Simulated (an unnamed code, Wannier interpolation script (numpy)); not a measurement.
# Strain and the Hall conductivities of BiSb

How sensitive is the Hall response of BiSb to the lattice?

Calculated with the unnamed code; PBE, plane waves, spinors with spin–orbit coupling; Wannier interpolation.

**1. Starting point**

Symmetry: R3m, No. 160, trigonal system. Conventional cell: a = 4.453 Å, b = 4.453 Å, c = 11.925 Å, α = 90.00°, β = 90.00°, γ = 120.00°. Nearest to Sb lie 3 Bi at 3.01 Å. Nearest to Bi lie 3 Sb at 3.01 Å. Farther neighbours are not listed.

The cell is taken from the Materials Project. The cell comes from a database of computed structures and need not be a phase that has been made.

**2. The state with spin–orbit coupling, the unnamed code**

A spin Hall current needs spin–orbit coupling here, so the states are spinors from the start. The run fixes the density and the energy scale for the windows of the Wannier step. A path through the zone is solved too, as a test for the model.

File input.yaml:

```yaml
crystal:
  lattice:
    - [2.226295638, 1.2853523859, 3.97514957]
    - [-2.226295638, 1.2853523859, 3.97514957]
    - [0.0, -2.5707047717, 3.97514957]
  atoms:
    - { symbol: Sb, position: [0.76803116, 0.76803116, 0.76803116] }
    - { symbol: Bi, position: [0.23196749, 0.23196749, 0.23196749] }
kpoints:
  mp_grid: { grid: [6, 6, 6] }
  band_path:
    path:
      - [0.0, 0.0, 0.0]
      - [0.5, 0.5, 0.5]
      - [0.7636311778, 0.2363688222, 0.5]
      - [0.5, -0.2363688222, 0.2363688222]
      - [0.5, 0.0, 0.0]
      - [0.0, 0.0, 0.0]
    npoints: 15
scf:
  occupations: { method: fermi_dirac, width: 0.05 }
  n_extra_bands: 8
  max_iter: 120
hamiltonian:
  xc: pbe
magnetization:
  noncollinear: true
  spin_orbit: true
output:
  write_bands: true
  eigenvalues: true
checkpoint:
  write: ck
```

Command:

```
$ dft run input.yaml --threads 4 --pin off --max-ram 9216MiB --backend cpu --events-out ev --progress --plain --runs-dir out
```

Numbers of over 12 decimals in the logs are rounded to 6 here.

Log:

```text
scf.n_extra_bands = 8 over 30 filled bands (N_el = 30.0): the run solves 38 bands
Engine: dft, x86_64-unknown-linux-gnu
Pseudopotentials: kind: paw_fr
Pseudopotential: Sb, paw_fr, valence charge 15, recommended cutoff 420 eV (normal), Sb.paw#standard-fr
Pseudopotential: Bi, paw_fr, valence charge 15, recommended cutoff 420 eV (normal), Bi.paw#standard-fr
Functional definition: PBE
[...]
k-point 0: bands = [... 26 lower, 8.0594, 8.0594, 8.3342, 8.3342, 10.6227, 10.6227, 12.0877, 12.0877, ... 4 higher]
  k-point 1: bands = [... 26 lower, 7.9934, 8.0564, 8.2727, 8.2903, 10.3006, 10.3051, 11.3983, 11.7292, ... 4 higher]
  k-point 2: bands = [... 26 lower, 7.7804, 7.8259, 8.5034, 8.5598, 9.4708, 9.5974, 10.2647, 10.6104, ... 4 higher]
  k-point 31: bands = [... 26 lower, 8.4182, 8.4182, 8.7701, 8.7701, 9.4760, 9.4760, 10.3254, 10.3254, ... 4 higher]
[key lines of the parts left out:]
SCF converged after 8 iterations
Magnetization: |M| = 0.0000 μB,  M = (+0.0000, +0.0000, +0.0000) μB
Free energy (F): -18925.298996 eV
Fermi energy:    9.145154 eV
```

Wall time 14 s (4 threads of Intel Xeon Platinum 8488C (Sapphire Rapids), shared host); peak memory 0.79 GiB; 30 s of CPU time.

Read from the output:

| Property | Result |
| --- | --- |
| Fermi energy | 9.145 eV |

The run, held to time reversal, converged; its Fermi energy lies at 9.15 eV on this program's zero.

**3. Wannier functions**

Hall sums need up to millions of k-points, far too many to solve directly. Wannier functions carry the Hamiltonian from a coarse mesh to any point. States in the frozen window are kept exactly on the mesh, and the wide outer window gives the s and p orbitals states to project on.

Trial orbitals: Sb 5s, Sb 5p, Bi 6s and Bi 6p (16 spinor functions). The windows are counted from the Fermi energy of the run before: outer to 10.8 eV above it, frozen to 0.9 eV.

input.yaml, the sections that differ from step 2:

```yaml
kpoints:
  mp_grid: { grid: [6, 6, 6] }
checkpoint:
  read: ck
output:
  wannier:
    kmesh: [4, 4, 4]
    projections:
      - { species: Sb, l: s, shell: 5 }
      - { species: Sb, l: p, shell: 5 }
      - { species: Bi, l: s, shell: 6 }
      - { species: Bi, l: p, shell: 6 }
    seedname: w
    disentanglement: { window: [-3.53, 19.98], frozen_window: [-3.53, 10.03] }
# crystal, scf, hamiltonian, magnetization: as in step 2
```

Log:

```text
[...]
Crystal: 2 atoms, lattice volume = 68.251 Å³
Basis set: ecut = 420 eV, 1321 PW (Γ)
Bands: 38, of which v1, the nominal top of the filled ones, is band 30 counted from 1 (29 counted from 0)
Symmetry: 6 space group operations + 6 with time reversal
[...]
k-points: 32 of 216 (time reversal used)
Projection manifold: j_resolved (fully-relativistic pseudo-atomic orbitals)
[...]
k-point 0: bands = [... 26 lower, 8.0594, 8.0594, 8.3342, 8.3342, 10.6227, 10.6227, 12.0877, 12.0877, ... 4 higher]
  k-point 1: bands = [... 26 lower, 7.9935, 8.0564, 8.2727, 8.2903, 10.3006, 10.3052, 11.3983, 11.7292, ... 4 higher]
  k-point 2: bands = [... 26 lower, 7.7804, 7.8259, 8.5035, 8.5598, 9.4708, 9.5974, 10.2647, 10.6105, ... 4 higher]
  k-point 31: bands = [... 26 lower, 8.4182, 8.4182, 8.7702, 8.7702, 9.4761, 9.4761, 10.3255, 10.3255, ... 4 higher]
[key lines of the parts left out:]
SCF converged after 3 iterations
Magnetization: |M| = 0.0000 μB,  M = (+0.0000, +0.0000, +0.0000) μB
Free energy (F): -18925.298996 eV
Fermi energy:    9.145185 eV
```

Run time: 11 s. Hardware: 4 threads; peak memory 0.77 GiB.

The run warns that some states missed the solver's threshold; the test on the path below shows whether that reached the model.

The run wrote the overlaps, projections and energies for the next step.

**4. Interpolation on dense meshes**

The spin Berry curvature peaks sharply where spin–orbit coupling splits states near the Fermi energy, so the sum is repeated on finer meshes, and a temperature smooths the occupation step.

A script picks the subspace from the projections, lowers the spread by a short descent, and takes spin and orbital operators from the orthonormalised projections. Pairs of states closer than 0.02 eV are damped in the spin and orbital sums (the key broadening serves the optics alone). Meshes are rounded to multiples of the Wannier mesh, and the results are averaged over the point group, which imposes its zeros and equalities. The tops of the windows are set anew from the energies on the Wannier mesh. 

File berry.in:

```
seed = w
model = projections
fermi_energy = 9.14515
temperature = 300
threads = 4
electrons = 10
meshes = 28 28 28  56 56 56  84 84 84
reduce_mesh = true
outer_window = -3.53 16.77
frozen_window = -3.53 10.28
subspace_iterations = 15
spread_steps = 150
start = atomic
broadening = 0.1
plane = -0.5 -0.5 -0.0  1 0 0  0 1 0
plane_points = 61
node_window = 0.2
node_mesh = 14
bands_file = bands.tsv
path = 0 0 0  0.5 0.5 0.5  0.76363118 0.23636882 0.5  0.5 -0.23636882 0.23636882  0.5 -0 0  0 0 0
check_window = 1.14
```

Command:

```
$ python berry.py berry.in
```

Log:

```text
Wannier interpolation of Berry-phase quantities

 bands 50, functions 16, k-points 64 (4 4 4), neighbours 8
 states in the outer window: 18 to 26; frozen: 10 to 14
 subspace: Omega_I = 27.2566 A^2 after 15 iterations; least singular value of the projections 4.98e-01; spread descent 72 steps; share on the trial orbitals 0.9985
 total spread 33.7621 A^2
   n      centre (A)                     spread (A^2)
   1    0.0000    0.0589    9.8317     1.8477
   2    0.0000    0.0589    9.8317     1.8477
   3    0.0000    0.5455    8.7352     1.8286
   4    0.0000    0.5455    8.7352     1.8286
   5    0.0000    0.0637    9.1102     2.6519
   6    0.0000    0.0637    9.1102     2.6519
[...]
sums are averaged over 12 operations of the point group (6 with time reversal)
 Fermi level of the model for 10 electrons at 300 K: 9.1333 eV (-12 meV from the typed one)

 bands on the path within 1.14 eV of the Fermi level: miss against the run's own, r.m.s. 20.6 meV, largest 103 meV (593 levels)
 model ready after 4 s

 anomalous Hall conductivity at the Fermi level (S/cm)
   mesh            T = 0: yz          zx          xy    |  T: yz          zx          xy       seconds   points summed
   28   28   28          0.0         0.0         0.0  |         0.0         0.0         0.0       3.6     21952
   56   56   56          0.0         0.0         0.0  |         0.0         0.0         0.0       3.0     18432
   84   84   84          0.0         0.0         0.0  |         0.0         0.0         0.0       8.9     57024
 mesh 28 28 28: spin Hall z:xy x:yz y:zx    1102.2     700.0     627.4; orbital    -284.3     -20.7     -70.0; Nernst   0.000   0.000   0.000
 mesh 56 56 56: spin Hall z:xy x:yz y:zx    1105.8     674.6     540.1; orbital    -281.9     -28.3    -103.0; Nernst   0.000   0.000   0.000
 mesh 84 84 84: spin Hall z:xy x:yz y:zx    1107.7     688.2     559.4; orbital    -281.7     -43.5     -95.3; Nernst   0.000   0.000   0.000
 largest part removed by the averaging on the shifted mesh 28 28 28 (noise of model and mesh): ahc 92, shc 52, ohc 29

 at the Fermi level, T = 300 K: states below 10.000, density of states 0.195 /eV a cell
[...]
plasma energies xx yy zz (eV):    1.257    1.257    1.156
[...]
spin Hall conductivity ((hbar/e) S/cm); rows current, columns field
   x       -60.3        0.0        0.0
             0.0       60.3      688.2
             0.0     -559.4        0.0
   y         0.0       60.3     -688.2
            60.3        0.0        0.0
           559.4        0.0        0.0
   z         0.0     1107.7        0.0
         -1107.7        0.0        0.0
             0.0        0.0        0.0
 orbital (atom-centred) Hall conductivity ((hbar/e) S/cm); rows current, columns field
   x       -22.6        0.0        0.0
             0.0       22.6      -43.5
             0.0       95.3        0.0
   y         0.0       22.6       43.5
            22.6        0.0        0.0
           -95.3        0.0        0.0
   z         0.0     -281.7        0.0
           281.7        0.0        0.0
             0.0        0.0        0.0
 Berry curvature dipole D_ab:   0.0000  -0.1968   0.0000   0.1968   0.0000   0.0000   0.0000   0.0000   0.0000

[...]
curvature map on 61 x 61 points: largest |Omega| x y z (A^2)       35.4       16.2       14.7

 touching points of neighbouring bands within 0.2 eV: 7 found (1 s; the search isn't exhaustive)
    k (fractional)              lower band  E-EF (eV)  Chern number
   0.2954   0.2953   0.3810        9      -0.116 line or unresolved
  -0.0608  -0.0608  -0.4124       11       0.082 line or unresolved
  -0.2023  -0.2023  -0.4074        9      -0.101 line or unresolved
   0.0838   0.0838   0.4200       11       0.141 line or unresolved
   0.0182   0.4936   0.0181       11      -0.019 line or unresolved
   0.4936   0.0181   0.0180       11      -0.019 line or unresolved
   0.0118   0.0118   0.4946       11      -0.033 line or unresolved

 done after 22 s
```

Run time: 22 s. Hardware: 4 threads; peak memory 0.15 GiB.

The model follows the run's bands within 1.14 eV of the Fermi energy to 21 meV r.m.s. and 103 meV at worst, inside the 50 and 400 meV that were set as limits.

On the meshes from coarse to fine the spin Hall component z:xy at 300 K reads 1102, 1106 and 1108 (hbar/e) S/cm. The last step changes it by under 1 %, so at the Fermi energy the sum has settled for this model.

T = 300 K, mesh [84, 84, 84]; the frozen window ends at +1.1 eV, and values beyond are untested. The spin Hall conductivity by shift of the Fermi energy, zero at the neutral filling; values in (hbar/e) S/cm:

```csv
shift of the Fermi energy (eV),z:xy,x:yz,y:zx
-1.50,408,333,81.3
-1.40,410,300,88.5
-1.30,481,281,123
-1.20,616,239,99.5
-1.10,808,130,64.3
-1.00,966,67.8,65.8
-0.90,1020,52.9,221
-0.80,1015,30.4,346
-0.65,869,132,400
-0.55,788,173,435
-0.45,764,238,468
-0.35,732,302,466
-0.25,707,336,463
-0.15,992,460,407
-0.05,1179,666,489
0.00,1108,688,559
0.05,1040,679,612
0.15,1013,640,636
0.25,966,588,570
0.35,809,516,469
0.45,672,445,351
0.55,568,381,209
0.65,543,304,29.2
0.80,379,282,-14.4
0.90,252,283,68.7
1.00,169,288,219
1.10,213,309,314
1.20,245,322,370
1.30,189,307,423
1.40,162,276,421
1.50,107,238,379
```

**5. The state with spin–orbit coupling, the unnamed code**

The cell is changed (volume strain +0.030, counted from the unstrained cell), and the chain is run anew.

The cell differs from the one that the last finished run ended in (a 4.734 → 4.781 Å, b 4.734 → 4.781 Å, c 4.734 → 4.781 Å).

File input.yaml:

```yaml
crystal:
  lattice:
    - [2.2483396, 1.29807947, 4.01451005]
    - [-2.2483396, 1.29807947, 4.01451005]
    - [0.0, -2.59615895, 4.01451005]
  atoms:
    - { symbol: Sb, position: [0.76803116, 0.76803116, 0.76803116] }
    - { symbol: Bi, position: [0.23196749, 0.23196749, 0.23196749] }
kpoints:
  mp_grid: { grid: [6, 6, 6] }
  band_path:
    path:
      - [0.0, 0.0, 0.0]
      - [-0.5, -0.5, -0.5]
      - [-0.5000000003, -0.2363688222, -0.7636311785]
      - [-0.2363688223, 0.2363688215, -0.5000000004]
      - [-4.0e-10, -4.0e-10, -0.5000000004]
      - [0.0, 0.0, 0.0]
    npoints: 15
scf:
  occupations: { method: fermi_dirac, width: 0.05 }
  n_extra_bands: 8
  max_iter: 120
hamiltonian:
  xc: pbe
magnetization:
  noncollinear: true
  spin_orbit: true
output:
  write_bands: true
  eigenvalues: true
checkpoint:
  write: ck
```

Command:

```
$ dft run input.yaml --threads 4 --pin off --max-ram 9216MiB --backend cpu --events-out ev --progress --plain --runs-dir out
```

Log:

```text
[...]
Crystal: 2 atoms, lattice volume = 70.299 Å³
Basis set: ecut = 420 eV, 1351 PW (Γ)
Bands: 38, of which v1, the nominal top of the filled ones, is band 30 counted from 1 (29 counted from 0)
Symmetry: 6 space group operations + 6 with time reversal
[...]
k-points: 32 of 216 (time reversal used)
Projection manifold: j_resolved (fully-relativistic pseudo-atomic orbitals)
[...]
k-point 0: bands = [... 26 lower, 7.6921, 7.6921, 7.9525, 7.9525, 10.1590, 10.1590, 11.6302, 11.6302, ... 4 higher]
  k-point 1: bands = [... 26 lower, 7.6252, 7.6856, 7.8861, 7.8998, 9.8446, 9.8453, 10.9457, 11.2691, ... 4 higher]
  k-point 2: bands = [... 26 lower, 7.4057, 7.4565, 8.1014, 8.1516, 9.0377, 9.1633, 9.8435, 10.1825, ... 4 higher]
  k-point 31: bands = [... 26 lower, 7.9821, 7.9821, 8.3760, 8.3760, 9.0586, 9.0586, 9.9188, 9.9188, ... 4 higher]
[key lines of the parts left out:]
SCF converged after 8 iterations
Magnetization: |M| = 0.0000 μB,  M = (+0.0000, +0.0000, +0.0000) μB
Free energy (F): -18925.306928 eV
Fermi energy:    8.712958 eV
```

It took 7.8 s on 4 threads; peak memory 0.8 GiB; 29 s of CPU time.

Numbers from this step:

- Fermi energy: 8.713 eV

The run, held to time reversal, converged; its Fermi energy lies at 8.71 eV on this program's zero.

**6. Overlaps and projections**

The Wannier step is made anew for this run.

Trial orbitals: Sb 5s, Sb 5p, Bi 6s and Bi 6p (16 spinor functions). The windows are counted from the Fermi energy of the run before: outer to 10.7 eV above it, frozen to 0.9 eV.

input.yaml, the sections that differ from step 5:

```yaml
kpoints:
  mp_grid: { grid: [6, 6, 6] }
checkpoint:
  read: ck
output:
  wannier:
    kmesh: [4, 4, 4]
    projections:
      - { species: Sb, l: s, shell: 5 }
      - { species: Sb, l: p, shell: 5 }
      - { species: Bi, l: s, shell: 6 }
      - { species: Bi, l: p, shell: 6 }
    seedname: w
    disentanglement: { window: [-3.75, 19.42], frozen_window: [-3.75, 9.62] }
# crystal, scf, hamiltonian, magnetization: as in step 5
```

Log:

```text
[...]
Crystal: 2 atoms, lattice volume = 70.299 Å³
Basis set: ecut = 420 eV, 1351 PW (Γ)
Bands: 38, of which v1, the nominal top of the filled ones, is band 30 counted from 1 (29 counted from 0)
Symmetry: 6 space group operations + 6 with time reversal
[...]
k-points: 32 of 216 (time reversal used)
Projection manifold: j_resolved (fully-relativistic pseudo-atomic orbitals)
[...]
k-point 0: bands = [... 26 lower, 7.6922, 7.6922, 7.9526, 7.9526, 10.1590, 10.1590, 11.6302, 11.6302, ... 4 higher]
  k-point 1: bands = [... 26 lower, 7.6253, 7.6857, 7.8862, 7.8999, 9.8447, 9.8454, 10.9457, 11.2692, ... 4 higher]
  k-point 2: bands = [... 26 lower, 7.4058, 7.4565, 8.1014, 8.1516, 9.0378, 9.1634, 9.8436, 10.1826, ... 4 higher]
  k-point 31: bands = [... 26 lower, 7.9822, 7.9822, 8.3760, 8.3760, 9.0587, 9.0587, 9.9188, 9.9188, ... 4 higher]
[key lines of the parts left out:]
SCF converged after 3 iterations
Magnetization: |M| = 0.0000 μB,  M = (+0.0000, +0.0000, +0.0000) μB
Free energy (F): -18925.306928 eV
Fermi energy:    8.713000 eV
```

Elapsed: 15 s, on 4 threads; peak memory 0.77 GiB; 53 s of CPU time.

The run warns that some states missed the solver's threshold; the test on the path below shows whether that reached the model.

The run wrote the overlaps, projections and energies for the next step.

(Part 1 of 2 ends here.)

[Logs and program files are shortened in this print: banners, set-up blocks, solver, clock and traceback lines can be left out without a mark of their own.]

[Logs are printed without paths, hosts, clocks, repeated set-up lines and the standing remarks that a program may print on its own settings, such as how far it seeks lower states.]

[Hosts, paths, dates, database ids (printed as entryN), source tags and the programs' standing remarks are cut or masked in the printed files.]

[Where a cell is said to come from a database of computed structures, the database is the Materials Project.]

[Lattice constants of own cells that a recipe calls measured were typed without a cited source.]
